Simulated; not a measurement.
# SrBi3 (Pm-3m): electron–phonon coupling and resistivity

The plan: relax SrBi3 (Pm-3m), check its phonons, and, if the lattice is stable, compute its Eliashberg function and ρ(T).

Method: DFT PBEsol, scalar-relativistic, plane waves, PAW.

Experimental background.

“Spin-orbit coupling enhanced superconductivity in Bi-rich compounds ABi3 (A=Sr and Ba)” (2015, arxiv:1510.05719) reports for SrBi3, by heat capacity (single crystal grown from Bi self-flux): Sommerfeld coefficient γ (electronic specific heat coefficient from fit of Cp/T) 10.249 mJ/(mol K²).

### Step 1. Set-up

The structure is cubic, space group Pm-3m (No. 221). Conventional cell: a = 5.052 Å, b = 5.052 Å, c = 5.052 Å, α = 90.00°, β = 90.00°, γ = 90.00°. Sr has 12 Bi at 3.57 Å nearest. Bi has 8 Bi at 3.57 Å and 4 Sr at 3.57 Å nearest. Farther neighbours are not listed.

Coordinates:

```cif
data_structure
_symmetry_space_group_name_H-M 'Pm-3m'
_symmetry_Int_Tables_number 221
_cell_length_a 5.0522
_cell_length_b 5.0522
_cell_length_c 5.0522
_cell_angle_alpha 90.000
_cell_angle_beta 90.000
_cell_angle_gamma 90.000
_cell_volume 128.96
loop_
_atom_site_label
_atom_site_type_symbol
_atom_site_symmetry_multiplicity
_atom_site_Wyckoff_symbol
_atom_site_fract_x
_atom_site_fract_y
_atom_site_fract_z
_atom_site_occupancy
Sr1 Sr 1 a 0.00000 0.00000 0.00000 1
Bi1 Bi 3 c 0.50000 0.50000 0.00000 1
```

### Step 2. Relaxation

Lattice constant and positions set the bands and the force constants, so the cell is relaxed first.

Input file input.yaml:

```yaml
crystal:
  lattice:
    - [5.05221907, 0.0, 0.0]
    - [0.0, 5.05221907, 0.0]
    - [0.0, 0.0, 5.05221907]
  atoms:
    - { symbol: Sr, position: [0.0, 0.0, 0.0] }
    - { symbol: Bi, position: [0.5, 0.5, 0.0] }
    - { symbol: Bi, position: [0.5, 0.0, 0.5] }
    - { symbol: Bi, position: [0.0, 0.5, 0.5] }
kpoints:
  mp_grid: { grid: [6, 6, 6] }
hamiltonian:
  xc: pbesol
scf:
  occupations: { method: gaussian, width: 0.1 }
output:
  forces: true
  stress: true
  eigenvalues: true
relax:
  adjacent_minimum: "off"
  f_tol: 0.005
  max_steps: 80
  cell: { stress_tol: 0.05 }
```

Launch:

```console
> dft run input.yaml --threads 8 --pin off --max-ram 16384MiB --backend cpu --events-out ev --progress --plain --runs-dir out
```

Numbers of over 12 decimals in the logs are rounded to 6 here.

Output:

```text
Engine: dft, aarch64-unknown-linux-gnu
Pseudopotentials: kind: paw
Pseudopotential: Sr, paw, valence charge 10, recommended cutoff 420 eV (normal), Sr.paw
Pseudopotential: Bi, paw, valence charge 15, recommended cutoff 420 eV (normal), Bi.paw
Functional definition: PBEsol
  exchange = pbesol_x
  correlation = pbesol_c
Crystal: 4 atoms, lattice volume = 128.957 Å³
Basis set: ecut = 420 eV, 2517 PW (Γ), exchange–correlation on 72×72×72 points (8 copies of the dense FFT grid, shifted against one another)
Bands: 33, of which v1, the nominal top of the filled ones, is band 28 counted from 1 (27 counted from 0)
Symmetry: 48 space group operations
Space group: Pm-3m (ITA 221), of the structure as read, at distance tolerance 5.1e-5 Å
k-points: 20 of 216
Non-local potential: Sr, projectors of the file, l = 0: 3, l = 1: 2, l = 2: 2
Non-local potential: Bi, projectors of the file, l = 0: 2, l = 1: 2, l = 2: 2, l = 3: 2
PAW form: soft (Blöchl's): semilocal exchange-correlation on the pseudo side does not see the compensation charge
PAW frozen core: Sr, regenerated for the run's functional, and the local potential with it (the file was generated under x = pbe(κ = 0.804, μ = 0.219515), c = pbe(β = 0.066725))
PAW frozen core: Bi, regenerated for the run's functional, and the local potential with it (the file was generated under x = pbe(κ = 0.804, μ = 0.219515), c = pbe(β = 0.066725))
PAW one-centre angular grid: Sr, 110 points (default); XC on 64 Gauss nodes
PAW one-centre angular grid: Bi, 590 points (default); XC on 64 Gauss nodes
Initial density: superposition of atomic densities (neutral atoms: chi_scale 0, normalization atom), corrected by the library's trained network
Initial wavefunctions: pseudopotential atomic-orbital guess
Functional: x = pbesol(κ = 0.804, μ = 0.123457), c = pbesol(β = 0.046)
SCF iter   1: F=—  HF=-40220.198711 eV  |F-HF|=—  |Δ(HF+E_count)|=         —  Δρ=2.65e-3  dr2=2.06e-2  ethr=1.77e-3  ⟨swp⟩=8.9  Hψ=3272  notcnv=0
preconditioner: auto → Resta (q_TF=auto, 2.367 Å⁻¹)  ε∞=2.6  [insulator: Δε(μ)=0.136 eV  Ē_g=18.643 eV  σ=0.100 eV  W_gap=0.57  n_scr=26 (ndim 8)  ℏωp=23.8 eV  f_vac=0.000  D(μ)=1.93/eV (n_scr^D=6)  ε∞_Penn≈2.6]
SCF iter   2: F=—  HF=-40220.192131 eV  |F-HF|=—  |Δ(HF+E_count)|=   6.58e-3  Δρ=1.19e-3  dr2=3.39e-3  ethr=3.74e-5  ⟨swp⟩=2.1  Hψ=1020  notcnv=0  defer=2
SCF iter   3: F=—  HF=-40220.191275 eV  |F-HF|=—  |Δ(HF+E_count)|=   8.56e-4  Δρ=2.76e-4  dr2=1.01e-4  ethr=6.17e-6  ⟨swp⟩=2.9  Hψ=1125  notcnv=0  defer=2
SCF iter   4: F=—  HF=-40220.191258 eV  |F-HF|=—  |Δ(HF+E_count)|=   1.71e-5  Δρ=1.01e-4  dr2=1.33e-5  ethr=1.84e-7  ⟨swp⟩=2.4  Hψ=1141  notcnv=0  defer=2
SCF iter   5: F=—  HF=-40220.191189 eV  |F-HF|=—  |Δ(HF+E_count)|=   6.92e-5  Δρ=1.80e-5  dr2=4.73e-7  ethr=2.41e-8  ⟨swp⟩=3.0  Hψ=1215  notcnv=0  defer=2
SCF iter   6: F=-40220.191188 eV  HF=-40220.191188 eV  |F-HF|=1.82e-8  |Δ(HF+E_count)|=   1.09e-7  Δρ=5.03e-6  dr2=2.58e-8  ethr=1.82e-10  ⟨swp⟩=8.8  Hψ=3261  notcnv=0
SCF 1 converged in 6 iterations: F = -40220.191188 eV  dr2 = 2.58e-8
  greatest PAW one-centre occupation: 0.988 electrons in one spin orbital (limit 2), on the Bi atom at site 1 (counted from 0), in its partial waves of l = 2
relax step   1: F+E_penalty+E_count = -40220.19118837 eV  Δ(F+E_penalty+E_count) = +0.000e0 eV  max|allowed force component| = 4.281e-28 eV/Å  Δτ_max = 0.0000 Å  P = -1.795 GPa  Ω = 128.957 Å³  (6 SCF iters, dr2 threshold 1.00e-7 eV, accepted)
Crystal: 4 atoms, lattice volume = 122.768 Å³
Basis set: ecut = 420 eV, 2373 PW (Γ), exchange–correlation on 72×72×72 points (8 copies of the dense FFT grid, shifted against one another)
Initial density: handed on by an earlier stage of this run
Initial wavefunctions: those handed on with the density
iter 1 solved again at ethr=2.48e-5 eV; its pass at ethr=3.10e-3 eV (dr2=1.36e-2 eV) is discarded
SCF iter   1: F=—  HF=-40220.226606 eV  |F-HF|=—  |Δ(HF+E_count)|=         —  Δρ=1.62e-3  dr2=1.44e-2  ethr=2.48e-5  ⟨swp⟩=1.8  Hψ=3738  notcnv=0
preconditioner: auto → Resta (q_TF=auto, 2.387 Å⁻¹)  ε∞=2.7  [insulator: Δε(μ)=0.147 eV  Ē_g=18.733 eV  σ=0.100 eV  W_gap=0.61  n_scr=26 (ndim 8)  ℏωp=24.4 eV  f_vac=0.000  D(μ)=2.19/eV (n_scr^D=18)  ε∞_Penn≈2.7]
SCF iter   2: F=—  HF=-40220.222187 eV  |F-HF|=—  |Δ(HF+E_count)|=   4.42e-3  Δρ=6.98e-4  dr2=2.12e-3  ethr=2.48e-5  ⟨swp⟩=2.0  Hψ=773  notcnv=0
SCF iter   3: F=—  HF=-40220.221459 eV  |F-HF|=—  |Δ(HF+E_count)|=   7.28e-4  Δρ=1.88e-4  dr2=3.58e-5  ethr=3.86e-6  ⟨swp⟩=2.1  Hψ=814  notcnv=0
SCF iter   4: F=—  HF=-40220.221493 eV  |F-HF|=—  |Δ(HF+E_count)|=   3.43e-5  Δρ=2.90e-5  dr2=9.68e-7  ethr=6.51e-8  ⟨swp⟩=2.1  Hψ=1207  notcnv=0
SCF iter   5: F=-40220.221493 eV  HF=-40220.221493 eV  |F-HF|=2.34e-9  |Δ(HF+E_count)|=   1.45e-7  Δρ=5.72e-6  dr2=3.98e-8  ethr=7.27e-10  ⟨swp⟩=8.0  Hψ=3172  notcnv=0
SCF 2 converged in 5 iterations: F = -40220.221493 eV  dr2 = 3.98e-8
  greatest PAW one-centre occupation: 0.988 electrons in one spin orbital (limit 2), on the Bi atom at site 3 (counted from 0), in its partial waves of l = 2
relax step   2: F+E_penalty+E_count = -40220.22149348 eV  Δ(F+E_penalty+E_count) = -3.031e-2 eV  max|allowed force component| = 1.348e-29 eV/Å  Δτ_max = 0.0000 Å  P = +0.367 GPa  Ω = 122.768 Å³  energy of the carried Pulay correction = +8.176e-4 eV  (5 SCF iters, dr2 threshold 4.00e-7 eV, accepted)
Crystal: 4 atoms, lattice volume = 123.775 Å³
Basis set: ecut = 420 eV, 2469 PW (Γ), exchange–correlation on 72×72×72 points (8 copies of the dense FFT grid, shifted against one another)
iter 1 solved again at ethr=6.35e-7 eV; its pass at ethr=3.10e-3 eV (dr2=3.49e-4 eV) is discarded
SCF iter   1: F=—  HF=-40220.222626 eV  |F-HF|=—  |Δ(HF+E_count)|=         —  Δρ=2.77e-4  dr2=4.22e-4  ethr=6.35e-7  ⟨swp⟩=3.0  Hψ=3763  notcnv=0
preconditioner: auto → Resta (q_TF=auto, 2.383 Å⁻¹)  ε∞=2.7  [insulator: Δε(μ)=0.184 eV  Ē_g=18.758 eV  σ=0.100 eV  W_gap=0.74  n_scr=26 (ndim 8)  ℏωp=24.3 eV  f_vac=0.000  D(μ)=2.05/eV (n_scr^D=6)  ε∞_Penn≈2.7]
SCF iter   2: F=—  HF=-40220.222500 eV  |F-HF|=—  |Δ(HF+E_count)|=   1.26e-4  Δρ=1.18e-4  dr2=6.21e-5  ethr=6.35e-7  ⟨swp⟩=2.0  Hψ=791  notcnv=0
SCF iter   3: F=—  HF=-40220.222416 eV  |F-HF|=—  |Δ(HF+E_count)|=   8.33e-5  Δρ=3.12e-5  dr2=1.03e-6  ethr=1.13e-7  ⟨swp⟩=2.1  Hψ=806  notcnv=0
SCF iter   4: F=-40220.222416 eV  HF=-40220.222416 eV  |F-HF|=5.06e-9  |Δ(HF+E_count)|=   6.32e-8  Δρ=6.47e-6  dr2=4.94e-8  ethr=6.11e-10  ⟨swp⟩=7.6  Hψ=3165  notcnv=0
SCF 3 converged in 4 iterations: F = -40220.222416 eV  dr2 = 4.94e-8
relax step   3: F+E_penalty+E_count = -40220.22241638 eV  Δ(F+E_penalty+E_count) = -9.229e-4 eV  max|allowed force component| = 3.123e-29 eV/Å  Δτ_max = 0.0000 Å  P = -0.027 GPa  Ω = 123.775 Å³  energy of the carried Pulay correction = +6.818e-4 eV  (4 SCF iters, dr2 threshold 3.36e-7 eV, accepted)
Initial wavefunctions: pseudopotential atomic-orbital guess (no wavefunctions were taken with the density)
iter 1 solved again at ethr=2.92e-7 eV; its pass at ethr=3.10e-3 eV (dr2=1.60e-4 eV) is discarded
SCF iter   1: F=—  HF=-40220.221650 eV  |F-HF|=—  |Δ(HF+E_count)|=         —  Δρ=4.61e-5  dr2=5.49e-7  ethr=2.92e-7  ⟨swp⟩=3.7  Hψ=5286  notcnv=0
preconditioner: auto → Resta (q_TF=auto, 2.383 Å⁻¹)  ε∞=2.7  [insulator: Δε(μ)=0.179 eV  Ē_g=18.752 eV  σ=0.100 eV  W_gap=0.73  n_scr=26 (ndim 8)  ℏωp=24.3 eV  f_vac=0.000  D(μ)=2.07/eV (n_scr^D=6)  ε∞_Penn≈2.7]
SCF iter   2: F=—  HF=-40220.221663 eV  |F-HF|=—  |Δ(HF+E_count)|=   1.23e-5  Δρ=2.26e-5  dr2=1.26e-7  ethr=9.98e-10  ⟨swp⟩=2.5  Hψ=1225  notcnv=0
SCF iter   3: F=—  HF=-40220.221663 eV  |F-HF|=—  |Δ(HF+E_count)|=   4.56e-8  Δρ=2.84e-6  dr2=2.74e-9  ethr=2.29e-10  ⟨swp⟩=2.6  Hψ=1100  notcnv=0
SCF iter   4: F=—  HF=-40220.221663 eV  |F-HF|=—  |Δ(HF+E_count)|=   1.05e-9  Δρ=3.07e-7  dr2=1.05e-10  ethr=4.98e-12  ⟨swp⟩=2.6  Hψ=1117  notcnv=0
SCF iter   5: F=-40220.221663 eV  HF=-40220.221663 eV  |F-HF|=0.00e0  |Δ(HF+E_count)|=  1.67e-10  Δρ=5.39e-8  dr2=3.96e-12  ethr=1.00e-12  ⟨swp⟩=6.2  Hψ=2821  notcnv=0
SCF 4 converged in 5 iterations: F = -40220.221663 eV  dr2 = 3.96e-12
  greatest PAW one-centre occupation: 0.988 electrons in one spin orbital (limit 2), on the Bi atom at site 2 (counted from 0), in its partial waves of l = 2
relax step   4: F+E_penalty+E_count = -40220.22166264 eV  Δ(F+E_penalty+E_count) = +7.537e-4 eV  max|allowed force component| = 3.132e-29 eV/Å  Δτ_max = 0.0000 Å  P = -0.025 GPa  Ω = 123.775 Å³  stress off target by 2.48e-2 GPa  SCF on the basis re-selected at this cell (its energy is not comparable with the rows above)  (5 SCF iters)
basis re-selected at this cell: Δ(F+E_penalty+E_count) = +7.537e-4 eV, ΔP = +0.002 GPa vs the last step (what re-selecting the basis moved, of the pressure what is left beyond the Pulay correction that the steps carried, after the strain that the cell walked since its last selection, with what the two solves' SCF thresholds leave and, on support functions, any second-order correction that the steps lacked; it is no m [...]
SCF converged after 5 iterations
Free energy (F): -40220.221663 eV
Harris-Foulkes:  -40220.221663 eV  (|F-HF|=0.00e0)
Internal energy: -40220.211311 eV  (E = F + TS)
E sigma→0 (E₀):  -40220.216487 eV
Entropy (-TS):   -0.010351 eV (-2.588 meV/atom)
Fermi energy:    11.174970 eV
--- Per-component energies (eV) ---
  E_band       = -332.148267
  E_kinetic    = 1155.690166
  E_local      = -4916.214801  (includes V_loc(G=0)·N_el)
  E_nonlocal   = 1886.590814
  E_hartree    = 1520.315101
  E_xc         = -623.803276
  E_vxc        = -595.848387  (∫ρ·V_xc dr)
  E_paw        = -34172.909697  (= ΣΔE_a)
  E_vpaw       = -902.994869  (= ΣTr[D̂ρ^β])
  E_aug_tail   = -0.001385  (compensation charges beyond the density's cutoff)
  E_ewald      = -5070.281837
  E_core_change = 0.403604  (= ΣΔE_core)
  E_smearing   = -0.010351  (= −TS)
  E_closure    = 0.000000  (closes the sum)
  Σ components = -40220.221663   (vs F -40220.221663, Δ=0.00e0)
--- Forces (eV/Å), atoms counted from 1 ---
  atom   1  Sr     0.00000000     0.00000000    -0.00000000
  atom   2  Bi    -0.00000000    -0.00000000    -0.00000000
  atom   3  Bi     0.00000000    -0.00000000    -0.00000000
  atom   4  Bi     0.00000000    -0.00000000     0.00000000
  max |Σ_I F_I| component: 3.77e-29 eV/Å
--- Stress (GPa, compression-positive) ---
       -0.024768       0.000000      -0.000000
        0.000000      -0.024768       0.000000
       -0.000000       0.000000      -0.024768
  P = ⅓ Tr σ = -0.0248 GPa (-0.248 kbar)
--- Band table (eV; the first three rows and the last of 20) ---
  k-point 0: bands = [... 24 lower, 7.6708, 11.5963, 11.5963, 11.5963, 12.6343, 13.2099, 13.2099, 13.8805, ... 1 higher]
  k-point 1: bands = [... 24 lower, 7.9473, 10.6678, 11.1177, 11.1177, 12.7405, 13.2566, 13.7336, 13.7336, ... 1 higher]
  k-point 2: bands = [... 24 lower, 8.6388, 9.7281, 10.4366, 10.4366, 11.4801, 13.1936, 13.1936, 14.0413, ... 1 higher]
  k-point 19: bands = [... 24 lower, 7.3862, 7.3862, 12.5574, 14.6651, 14.6651, 14.6651, 14.7361, 14.7361, ... 1 higher]
--- Relaxed structure (3 steps of the walk, 3 accepted, 1 SCFs on fresh bases) ---
  F+E_penalty+E_count = -40220.22166264 eV   max|allowed force component| = 3.132e-29 eV/Å   (the final SCF, on the basis selected at the relaxed cell)
  cell:  # Å, volume = 123.7754 Å³
    - [4.983618, 0, 0]
    - [0, 4.983618, 0]
    - [0, 0, 4.983618]
  atoms:
    - { symbol: Sr, position: [0, 0, 0] }
    - { symbol: Bi, position: [0.5, 0.5, 0] }
    - { symbol: Bi, position: [0.5, 0, 0.5] }
    - { symbol: Bi, position: [0, 0.5, 0.5] }
```

The job ended after 2.6 s (8 threads of Arm Neoverse V2, shared host; peak memory 0.58 GiB).

The steps of the relaxation:

| step | energy less that of the first step (eV) | largest force component (eV/Å) | pressure (GPa) | volume (Å³) |
| --- | --- | --- | --- | --- |
| 1 | 0.0000 | 0.0000 | -1.79 | 128.96 |
| 2 | -0.0303 | 0.0000 | 0.37 | 122.77 |
| 3 | -0.0312 | 0.0000 | -0.03 | 123.78 |
| 4* | -0.0305 | 0.0000 | -0.02 | 123.78 |

Relaxation steps marked * repeat the geometry before them on a plane-wave basis chosen anew for their cell, so energy and pressure can jump there.

Forces are held to the 48 operations that the run works with; a distortion that breaks them can't arise in this run.

| conventional cell, symmetrised | before | after | change |
| --- | --- | --- | --- |
| a (Å) | 5.052 | 4.984 | -1.4 % |
| b (Å) | 5.052 | 4.984 | -1.4 % |
| c (Å) | 5.052 | 4.984 | -1.4 % |
| volume (Å³/atom) | 32.24 | 30.94 | -4.0 % |

Numbers from this step:

- pressure: -0.02477 GPa
- volume per atom: 30.94 Å³
- metallic on mesh: yes
- gap on the k-mesh: 0 eV

The largest force is now zero by symmetry and the largest stress component 0.025 GPa, small enough for phonons.

[end of part 1 of 4]

[Logs are printed without paths, hosts, clocks, repeated set-up lines and the standing remarks that a program may print on its own settings, such as how far it seeks lower states.]

[Hosts, paths, dates, database ids (printed as entryN), source tags and the programs' standing remarks are cut or masked in the printed files.]
